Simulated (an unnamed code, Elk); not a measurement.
**TiSe2 (model structure) sheet: optical absorption**

A sheet has no bulk dielectric constant, so the results for TiSe2 (model structure) are given per area. The structure is a model built here, which may or may not match a known phase. The cell is first relaxed with the unnamed code.

Main program and level: Elk 11.2.3 (patched build); DFT, PBE, all-electron APW+lo, Dirac cores, scalar-relativistic bands, independent-particle optical response without local fields.

**1. The structure**

The cell holds 3 atoms: 2 Se and 1 Ti. Its edges and angles: a = 3.676 Å, b = 3.676 Å, c = 29.815 Å, α = 90.0°, β = 90.0°, γ = 120.0°. All S replaced by Se in a single layer of TiS2. Vacuum lies along c. The height across the vacuum is the one that the program set for its solve, not the one typed.

**2. Relaxation**

The structure was built or cut out here, so it is relaxed before any spectrum is computed.

This step: DFT, PBE, plane-wave PAW, default files, scalar-relativistic, relaxation (unnamed code).

input.yaml

```yaml
crystal:
  lattice:
    - [3.6757282489, 2.9e-09, 0.0]
    - [-1.8378641269, 3.1832740395, 0.0]
    - [0.0, 0.0, 18.80316428]
  atoms:
    - { symbol: Se, position: [0.6666666667, 0.3333333333, 0.57997908] }
    - { symbol: Se, position: [0.3333333333, 0.6666666667, 0.42002092] }
    - { symbol: Ti, position: [0.0, 0.0, 0.50009908] }
  periodic: [true, true, false]
kpoints:
  mp_grid: { grid: [7, 7, 1] }
scf:
  occupations: { method: fermi_dirac, width: 0.05 }
hamiltonian:
  xc: pbe
output:
  forces: true
  stress: true
relax:
  f_tol: 0.02
  max_steps: 50
  cell: {}
```

Started as:

```bash
$ dft run input.yaml --threads 4 --pin off --max-ram 8192MiB --backend cpu --events-out ev --progress --plain --runs-dir out
```

Numbers of over 12 decimals in the logs are rounded to 6 here.

Log:

```text
Warning: crystal.periodic: the lattice vector that does not repeat stood 0.000° off the slab's normal, 18.803 Å along it as the deck builds it. The run solves the slab on a vector along the normal, 29.815 Å long, with every atom where it was (on the deck's vector they left 15.80 Å outside them, and the widest stretch free of ions among them is 1.51 Å). A fractional position that the run reports is one of the run's ce [...]
crystal.periodic: the lattice vector that does not repeat stood 0.000° off the slab's normal, 18.803 Å along it as the deck builds it. The run solves the slab on a vector along the normal, 29.815 Å long, with every atom where it was (on the deck's vector they left 15.80 Å outside them, and the widest stretch free of ions among them is 1.51 Å). A fractional position that the run reports is one of the run's cell, which [...]
Engine: dft, aarch64-unknown-linux-gnu
Pseudopotentials: kind: paw
Pseudopotential: Se, paw, valence charge 16, recommended cutoff 420 eV (normal), Se.paw
Pseudopotential: Ti, paw, valence charge 12, recommended cutoff 420 eV (normal), Ti.paw
Functional definition: PBE
  parameter kappa = 0.804
  parameter beta = 0.066725
  exchange = pbe_x(kappa = kappa, mu = beta*pi^2/3)
  correlation = pbe_c(beta = beta)
Crystal: 3 atoms, lattice volume = 348.866 Å³
Basis set: ecut = 420 eV, 6831 PW (Γ), exchange–correlation on 50×50×400 points (8 copies of the dense FFT grid, shifted against one another)
Bands: 27, of which v1, the nominal top of the filled ones, is band 22 counted from 1 (21 counted from 0)
Symmetry: 6 space group operations
Space group: P3m1 (ITA 156), of the structure as read, at distance tolerance 7.0e-5 Å
k-points: 8 of 49 (time reversal used)
Non-local potential: Se, projectors of the file, l = 0: 2, l = 1: 2, l = 2: 3, l = 3: 1
Non-local potential: Ti, projectors of the file, l = 0: 3, l = 1: 2, l = 2: 3, l = 3: 1
PAW form: soft (Blöchl's): semilocal exchange-correlation on the pseudo side does not see the compensation charge
PAW one-centre angular grid: Se, 590 points (default); XC on 64 Gauss nodes
PAW one-centre angular grid: Ti, 590 points (default); XC on 64 Gauss nodes
Initial density: superposition of atomic densities (neutral atoms: chi_scale 0, normalization atom), corrected by the library's trained network
Initial wavefunctions: pseudopotential atomic-orbital guess
Functional: x = pbe(κ = 0.804, μ = 0.219515), c = pbe(β = 0.066725)
SCF iter   1: F=—  HF=-13441.115297 eV  |F-HF|=—  |Δ(HF+E_count)|=         —  Δρ=9.69e-4  dr2=3.75e-3  ethr=1.77e-3  ⟨swp⟩=11.1  Hψ=1215  notcnv=0
preconditioner: auto → LDOS  [insulator: Δε(μ)=0.696 eV  Ē_g=6.718 eV  σ=0.050 eV  W_gap=0.73  n_scr=18 (ndim 8)  ℏωp=8.0 eV  f_vac=0.775  D(μ)=1.25/eV (n_scr^D=6)  ε∞_Penn≈2.4  β→1.0]
SCF iter   2: F=—  HF=-13441.112029 eV  |F-HF|=—  |Δ(HF+E_count)|=   3.27e-3  Δρ=4.50e-4  dr2=6.58e-4  ethr=8.53e-6  ⟨swp⟩=3.5  Hψ=606  notcnv=0
SCF iter   3: F=—  HF=-13441.112037 eV  |F-HF|=—  |Δ(HF+E_count)|=   8.09e-6  Δρ=2.68e-4  dr2=3.73e-4  ethr=1.50e-6  ⟨swp⟩=3.0  Hψ=468  notcnv=0
SCF iter   4: F=—  HF=-13441.111998 eV  |F-HF|=—  |Δ(HF+E_count)|=   3.94e-5  Δρ=8.20e-5  dr2=2.81e-5  ethr=8.47e-7  ⟨swp⟩=2.0  Hψ=275  notcnv=0
SCF iter   5: F=—  HF=-13441.111986 eV  |F-HF|=—  |Δ(HF+E_count)|=   1.11e-5  Δρ=2.15e-5  dr2=2.28e-6  ethr=6.40e-8  ⟨swp⟩=2.8  Hψ=389  notcnv=0
SCF iter   6: F=—  HF=-13441.111986 eV  |F-HF|=—  |Δ(HF+E_count)|=   4.00e-7  Δρ=4.48e-6  dr2=1.05e-7  ethr=5.18e-9  ⟨swp⟩=3.2  Hψ=405  notcnv=0
SCF iter   7: F=-13441.111986 eV  HF=-13441.111986 eV  |F-HF|=5.54e-8  |Δ(HF+E_count)|=   2.01e-7  Δρ=1.48e-6  dr2=1.47e-8  ethr=2.27e-10  ⟨swp⟩=6.1  Hψ=846  notcnv=0
SCF 1 converged in 7 iterations: F = -13441.111986 eV  dr2 = 1.47e-8
  greatest PAW one-centre occupation: 1.000 electrons in one spin orbital (limit 2), on the Se atom at site 0 (counted from 0), in its partial waves of l = 2
relax step   1: F+E_penalty+E_count = -13441.11198633 eV  Δ(F+E_penalty+E_count) = +0.000e0 eV  max|allowed force component| = 9.591e-2 eV/Å  Δτ_max = 0.0000 Å  P = -2.904 N/m  Ω = 348.866 Å³  fix = [c, alpha, beta]  reactions: c -0.000 N/m  (7 SCF iters, dr2 threshold 1.00e-7 eV, accepted)
Crystal: 3 atoms, lattice volume = 327.527 Å³
Basis set: ecut = 420 eV, 6285 PW (Γ), exchange–correlation on 50×50×400 points (8 copies of the dense FFT grid, shifted against one another)
Initial density: handed on by an earlier stage of this run
Initial wavefunctions: those handed on with the density
iter 1 solved again at ethr=8.64e-5 eV; its pass at ethr=3.10e-3 eV (dr2=3.80e-2 eV) is discarded
SCF iter   1: F=—  HF=-13441.194159 eV  |F-HF|=—  |Δ(HF+E_count)|=         —  Δρ=1.94e-3  dr2=3.95e-2  ethr=8.64e-5  ⟨swp⟩=3.0  Hψ=1438  notcnv=0
preconditioner: auto → LDOS  [insulator: Δε(μ)=0.423 eV  Ē_g=6.890 eV  σ=0.050 eV  W_gap=0.68  n_scr=18 (ndim 8)  ℏωp=8.2 eV  f_vac=0.770  D(μ)=1.12/eV (n_scr^D=6)  ε∞_Penn≈2.4  β→1.0]
SCF iter   2: F=—  HF=-13441.197652 eV  |F-HF|=—  |Δ(HF+E_count)|=   3.49e-3  Δρ=2.27e-3  dr2=6.65e-2  ethr=8.64e-5  ⟨swp⟩=3.0  Hψ=394  notcnv=0
SCF iter   3: F=—  HF=-13441.188984 eV  |F-HF|=—  |Δ(HF+E_count)|=   8.67e-3  Δρ=3.30e-4  dr2=5.81e-4  ethr=8.64e-5  ⟨swp⟩=2.5  Hψ=314  notcnv=0
SCF iter   4: F=—  HF=-13441.188703 eV  |F-HF|=—  |Δ(HF+E_count)|=   2.81e-4  Δρ=1.16e-4  dr2=1.13e-4  ethr=1.32e-6  ⟨swp⟩=3.8  Hψ=419  notcnv=0
SCF iter   5: F=—  HF=-13441.188743 eV  |F-HF|=—  |Δ(HF+E_count)|=   4.02e-5  Δρ=3.00e-5  dr2=1.09e-5  ethr=2.56e-7  ⟨swp⟩=2.0  Hψ=295  notcnv=0
SCF iter   6: F=—  HF=-13441.188743 eV  |F-HF|=—  |Δ(HF+E_count)|=   3.29e-8  Δρ=8.12e-6  dr2=5.26e-7  ethr=2.47e-8  ⟨swp⟩=3.1  Hψ=331  notcnv=0
SCF iter   7: F=-13441.188743 eV  HF=-13441.188743 eV  |F-HF|=3.90e-9  |Δ(HF+E_count)|=   1.34e-7  Δρ=2.91e-6  dr2=7.29e-8  ethr=6.82e-10  ⟨swp⟩=6.6  Hψ=877  notcnv=0
SCF 2 converged in 7 iterations: F = -13441.188743 eV  dr2 = 7.29e-8
  greatest PAW one-centre occupation: 1.000 electrons in one spin orbital (limit 2), on the Se atom at site 1 (counted from 0), in its partial waves of l = 2
relax step   2: F+E_penalty+E_count = -13441.18874349 eV  Δ(F+E_penalty+E_count) = -7.676e-2 eV  max|allowed force component| = 1.292e-1 eV/Å  Δτ_max = 0.0499 Å  P = -0.824 N/m  Ω = 327.527 Å³  energy of the carried Pulay correction = +2.973e-4 eV  fix = [c, alpha, beta]  reactions: c -0.000 N/m  (7 SCF iters, dr2 threshold 3.00e-7 eV, accepted)
Crystal: 3 atoms, lattice volume = 321.688 Å³
Basis set: ecut = 420 eV, 6225 PW (Γ), exchange–correlation on 50×50×400 points (8 copies of the dense FFT grid, shifted against one another)
iter 1 solved again at ethr=8.97e-5 eV; its pass at ethr=3.10e-3 eV (dr2=3.95e-2 eV) is discarded
SCF iter   1: F=—  HF=-13441.182878 eV  |F-HF|=—  |Δ(HF+E_count)|=         —  Δρ=2.11e-3  dr2=4.40e-2  ethr=8.97e-5  ⟨swp⟩=2.0  Hψ=1298  notcnv=0
preconditioner: auto → LDOS  [insulator: Δε(μ)=0.463 eV  Ē_g=7.063 eV  σ=0.050 eV  W_gap=0.68  n_scr=18 (ndim 8)  ℏωp=8.3 eV  f_vac=0.773  D(μ)=1.12/eV (n_scr^D=6)  ε∞_Penn≈2.4  β→1.0]
SCF iter   2: F=—  HF=-13441.185925 eV  |F-HF|=—  |Δ(HF+E_count)|=   3.05e-3  Δρ=2.86e-3  dr2=7.13e-2  ethr=8.97e-5  ⟨swp⟩=2.6  Hψ=331  notcnv=0
SCF iter   3: F=—  HF=-13441.178144 eV  |F-HF|=—  |Δ(HF+E_count)|=   7.78e-3  Δρ=5.92e-4  dr2=2.43e-3  ethr=8.97e-5  ⟨swp⟩=3.0  Hψ=321  notcnv=0
SCF iter   4: F=—  HF=-13441.177666 eV  |F-HF|=—  |Δ(HF+E_count)|=   4.78e-4  Δρ=1.52e-4  dr2=3.28e-4  ethr=5.52e-6  ⟨swp⟩=2.1  Hψ=296  notcnv=0
SCF iter   5: F=—  HF=-13441.177581 eV  |F-HF|=—  |Δ(HF+E_count)|=   8.47e-5  Δρ=5.95e-5  dr2=5.12e-5  ethr=7.46e-7  ⟨swp⟩=3.0  Hψ=348  notcnv=0
SCF iter   6: F=—  HF=-13441.177580 eV  |F-HF|=—  |Δ(HF+E_count)|=   1.27e-6  Δρ=1.94e-5  dr2=5.33e-6  ethr=1.16e-7  ⟨swp⟩=3.0  Hψ=375  notcnv=0
SCF iter   7: F=-13441.177580 eV  HF=-13441.177580 eV  |F-HF|=1.86e-7  |Δ(HF+E_count)|=   4.21e-7  Δρ=4.13e-6  dr2=2.67e-7  ethr=6.82e-10  ⟨swp⟩=5.9  Hψ=1097  notcnv=0
SCF 3 converged in 7 iterations: F = -13441.177580 eV  dr2 = 2.67e-7
relax step   3: F+E_penalty+E_count = -13441.17757953 eV  Δ(F+E_penalty+E_count) = +1.116e-2 eV  max|allowed force component| = 4.163e-1 eV/Å  Δτ_max = 0.0376 Å  P = +1.041 N/m  Ω = 321.688 Å³  energy of the carried Pulay correction = +3.820e-4 eV  fix = [c, alpha, beta]  (7 SCF iters, dr2 threshold 3.00e-7 eV, rejected (line search))
[...]
relax step   4: F+E_penalty+E_count = -13441.19278019 eV  Δ(F+E_penalty+E_count) = -4.037e-3 eV  max|allowed force component| = 1.349e-2 eV/Å  Δτ_max = 0.0046 Å  P = -0.205 N/m  Ω = 324.434 Å³  energy of the carried Pulay correction = +3.420e-4 eV  fix = [c, alpha, beta]  reactions: c -0.000 N/m  (10 SCF iters, accepted)
[...]
relax step   5: F+E_penalty+E_count = -13441.19307298 eV  Δ(F+E_penalty+E_count) = -2.928e-4 eV  max|allowed force component| = 2.223e-3 eV/Å  Δτ_max = 0.0018 Å  P = -0.006 N/m  Ω = 323.080 Å³  energy of the carried Pulay correction = +3.617e-4 eV  fix = [c, alpha, beta]  reactions: c -0.000 N/m  (5 SCF iters, dr2 threshold 6.24e-8 eV, accepted)
Basis set: ecut = 420 eV, 6261 PW (Γ), exchange–correlation on 48×48×400 points (8 copies of the dense FFT grid, shifted against one another)
Initial wavefunctions: pseudopotential atomic-orbital guess (no wavefunctions were taken with the density)
iter 1 solved again at ethr=2.34e-6 eV; its pass at ethr=3.10e-3 eV (dr2=1.03e-3 eV) is discarded
SCF iter   1: F=—  HF=-13441.192576 eV  |F-HF|=—  |Δ(HF+E_count)|=         —  Δρ=2.95e-5  dr2=5.48e-7  ethr=2.34e-6  ⟨swp⟩=4.6  Hψ=1843  notcnv=0
eigensolver tolerance schedule: the retry pair's looser diagonalisation over-reported the residual by 1873.55 of it (diagonalisation noise at an unbounded share of the residual, at the tolerance the schedule requests for it); recorded, not acted on — ethr = c·dr2/N_el stays at c = 1.0e-1
preconditioner: auto → LDOS  [insulator: Δε(μ)=0.410 eV  Ē_g=7.002 eV  σ=0.050 eV  W_gap=0.67  n_scr=18 (ndim 8)  ℏωp=8.3 eV  f_vac=0.771  D(μ)=1.12/eV (n_scr^D=6)  ε∞_Penn≈2.4  β→1.0]
SCF iter   2: F=—  HF=-13441.192626 eV  |F-HF|=—  |Δ(HF+E_count)|=   5.05e-5  Δρ=1.84e-5  dr2=1.30e-6  ethr=1.25e-9  ⟨swp⟩=4.8  Hψ=568  notcnv=0
SCF iter   3: F=—  HF=-13441.192626 eV  |F-HF|=—  |Δ(HF+E_count)|=   3.69e-7  Δρ=4.79e-6  dr2=7.58e-8  ethr=1.25e-9  ⟨swp⟩=2.6  Hψ=414  notcnv=0
SCF iter   4: F=—  HF=-13441.192626 eV  |F-HF|=—  |Δ(HF+E_count)|=   6.70e-8  Δρ=1.55e-6  dr2=1.43e-8  ethr=1.72e-10  ⟨swp⟩=3.4  Hψ=413  notcnv=0
SCF iter   5: F=—  HF=-13441.192626 eV  |F-HF|=—  |Δ(HF+E_count)|=   5.11e-9  Δρ=2.98e-7  dr2=1.22e-10  ethr=3.25e-11  ⟨swp⟩=3.0  Hψ=432  notcnv=0
SCF iter   6: F=—  HF=-13441.192626 eV  |F-HF|=—  |Δ(HF+E_count)|=   2.21e-9  Δρ=9.28e-8  dr2=4.46e-11  ethr=1.00e-12  ⟨swp⟩=10.4  Hψ=1307  notcnv=0
SCF iter   7: F=-13441.192626 eV  HF=-13441.192626 eV  |F-HF|=2.86e-10  |Δ(HF+E_count)|=  6.20e-10  Δρ=2.76e-8  dr2=3.42e-12  ethr=1.00e-12  ⟨swp⟩=7.9  Hψ=1043  notcnv=0
SCF 6 converged in 7 iterations: F = -13441.192626 eV  dr2 = 3.42e-12
relax step   6: F+E_penalty+E_count = -13441.19262614 eV  Δ(F+E_penalty+E_count) = +4.468e-4 eV  max|allowed force component| = 2.064e-3 eV/Å  Δτ_max = 0.0000 Å  P = -0.003 N/m  Ω = 323.080 Å³  fix = [c, alpha, beta]  reactions: c -0.000 N/m  stress off target by 2.71e-3 N/m on what of the cell is left free  SCF on the basis re-selected at this cell (its energy is not comparable with the rows above)  (7 SCF iters)
basis re-selected at this cell: Δ(F+E_penalty+E_count) = +4.468e-4 eV, ΔP = +0.003 N/m vs the last step (what re-selecting the basis moved, of the pressure what is left beyond the Pulay correction that the steps carried, after the strain that the cell walked since its last selection, with what the two solves' SCF thresholds leave and, on support functions, any second-order correction that the steps lacked; it is no measure of the basis error at this ecutwfc). The dense FFT grid was sized anew with the basis: this SCF ran on 24×24×200 points, the steps before it on 25×25×200, so part of this shift can come from that change (see relax.cell in the input reference). [rest of the remark cut]
SCF converged after 7 iterations
Free energy (F): -13441.192626 eV
Harris-Foulkes:  -13441.192626 eV  (|F-HF|=2.86e-10)
Internal energy: -13441.184278 eV  (E = F + TS)
E sigma→0 (E₀):  -13441.188452 eV
Entropy (-TS):   -0.008348 eV (-2.783 meV/atom)
Fermi energy:    -5.366615 eV
--- Per-component energies (eV) ---
  E_band       = -1578.314896
  E_kinetic    = 508.360268
  E_local      = -100001.258962  (includes V_loc(G=0)·N_el)
  E_nonlocal   = -1185.241161
  E_hartree    = 49574.731332
  E_xc         = -306.444550
  E_vxc        = -318.969122  (∫ρ·V_xc dr)
  E_paw        = -4868.820477  (= ΣΔE_a)
  E_vpaw       = 269.332383  (= ΣTr[D̂ρ^β])
  E_aug_tail   = -0.001095  (compensation charges beyond the density's cutoff)
  E_ewald      = 42837.490367
  E_smearing   = -0.008348  (= −TS)
  E_closure    = -0.000000  (closes the sum)
  Σ components = -13441.192626   (vs F -13441.192626, Δ=0.00e0)
--- Forces (eV/Å), atoms counted from 1 ---
  atom   1  Se     0.00000000     0.00000000    -0.00206437
  atom   2  Se    -0.00000000    -0.00000000     0.00196256
  atom   3  Ti    -0.00000000    -0.00000000     0.00010194
  max |Σ_I F_I| component: 1.26e-7 eV/Å
--- 2D stress c σ (N/m, compression-positive) ---
       -0.002707      -0.000000      -0.000000
       -0.000000      -0.002707      -0.000000
       -0.000000      -0.000000      -0.000000
  P = ½ c Tr σ = -0.0027 N/m
--- Relaxed structure (5 steps of the walk, 4 accepted, 1 SCFs on fresh bases) ---
  F+E_penalty+E_count = -13441.19262614 eV   max|allowed force component| = 2.064e-3 eV/Å   (the final SCF, on the basis selected at the relaxed cell)
  cell:  # Å, volume = 323.0804 Å³
    - [3.537280, 2.7566146756542514e-9, 0]
    - [-1.768640, 3.063374, 0]
    - [0, 0, 29.815439]
  atoms:
    - { symbol: Se, position: [0.666667, 0.333333, 0.367344] }
    - { symbol: Se, position: [0.333333, 0.666667, 0.263350] }
    - { symbol: Ti, position: [0, 0, 0.315347] }
```

Wall time 11 s (4 threads of Arm Neoverse V1, shared host); peak memory 0.57 GiB.

With the open boundary the program solves in a cell lengthened to 29.8 Å along the normal; volumes below are of that cell.

Relaxation path:

| step | energy less that of the first step (eV) | largest force component (eV/Å) | volume (Å³) |
| --- | --- | --- | --- |
| 1 | 0.0000 | 0.0959 | 348.87 |
| 2 | -0.0768 | 0.1292 | 327.53 |
| 3 | -0.0656 | 0.4163 | 321.69 |
| 4 | -0.0808 | 0.0135 | 324.43 |
| 5 | -0.0811 | 0.0022 | 323.08 |
| 6* | -0.0806 | 0.0021 | 323.08 |

Relaxation steps marked * repeat the geometry before them on a plane-wave basis chosen anew for their cell, so energy and pressure can jump there. Relaxation step 3 was tried and not accepted.

Forces are held to the 6 operations that the run works with; a distortion that breaks them can't arise in this run.

| cell as run | before | after | change |
| --- | --- | --- | --- |
| a (Å) | 3.676 | 3.537 | -3.8 % |
| b (Å) | 3.676 | 3.537 | -3.8 % |

The atoms that moved most (Å, along periodic axes as changes of fractional coordinates times the final cell, across vacuum about the mean position):

| atom | dx | dy | dz | length |
| --- | --- | --- | --- | --- |
| Se1 | 0.000 | 0.000 | 0.047 | 0.047 |
| Se2 | 0.000 | 0.000 | -0.046 | 0.046 |

Final coordinates:

```xyz
3
Lattice="3.5373 0.0000 0.0000 -1.7686 3.0634 0.0000 0.0000 0.0000 29.8154" Properties=species:S:1:pos:R:3
Se    1.7686    1.0211   10.9525
Se    0.0000    2.0422    7.8519
Ti    0.0000    0.0000    9.4022
```

The relaxation ends with a largest force component of 0.0021 eV/Å.

(Part 1 of 2 ends here.)

[Machine, clock and banner lines and Python warnings are left out of the logs.]

[Logs are printed without paths, hosts, clocks, repeated set-up lines and the standing remarks that a program may print on its own settings, such as how far it seeks lower states.]

[Hosts, paths, dates, database ids (printed as entryN), source tags and the programs' standing remarks are cut or masked in the printed files.]
